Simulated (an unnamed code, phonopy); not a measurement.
Entries from a set of simulations; values are calculated unless marked as measured.

```json
{"subject": "Quasi-harmonic thermodynamics of MgO (Periclase, Fm-3m)", "lattice_ang": [[0.0, 2.1071, 2.1071], [2.1071, 0.0, 2.1071], [2.1071, 2.1071, 0.0]], "atoms": [["Mg", 0.0, 0.0, 0.0], ["O", 0.5, 0.5, 0.5]], "method": "DFT PBEsol, scalar-relativistic, plane waves, PAW", "program": "unnamed code and phonopy 4.10.0", "settings_of_one_run": "cutoff 487.2 eV, 12×12×12 k-mesh, fixed occupations, search for lower states off, highest temperature 1200 K, menu sort converge, 6×6×6 q-mesh, PAW set soft 2", "cost": "7 runs, 46 min in all on 8 threads of Arm Neoverse V2, shared host (the runs of this entry)", "notes": "The database entry behind the starting cell differs from later determinations by our own check (about 0.1 % long). The program’s warnings: thermal expansion settings.", "results": {"settings_of_these_figures": "PBEsol, 487.2 eV, k 12×12×12, q 6×6×6", "volume_expansion_coefficient_at_298_k": "35.73 1e-6/K", "c_p_at_298_k": "19.20 J/mol-atom/K", "entropy_at_298_k": "14.48 J/mol-atom/K", "isothermal_bulk_modulus_at_298_k": "147.5 GPa", "grueneisen_parameter_at_298_k": "1.599", "volume_at_298_k": "9.519 Å³/atom", "principal_linear_expansion_coefficients_at_298_k": "11.91, 11.91, 11.91 1e-6/K"}}
```

[Logs are printed without paths, hosts, clocks, repeated set-up lines and the standing remarks that a program may print on its own settings, such as how far it seeks lower states.]

[Hosts, paths, dates, database ids (printed as entryN), source tags and the programs' standing remarks are cut or masked in the printed files.]

[A step with changed settings may run another functional than the one named; its input shows which.]
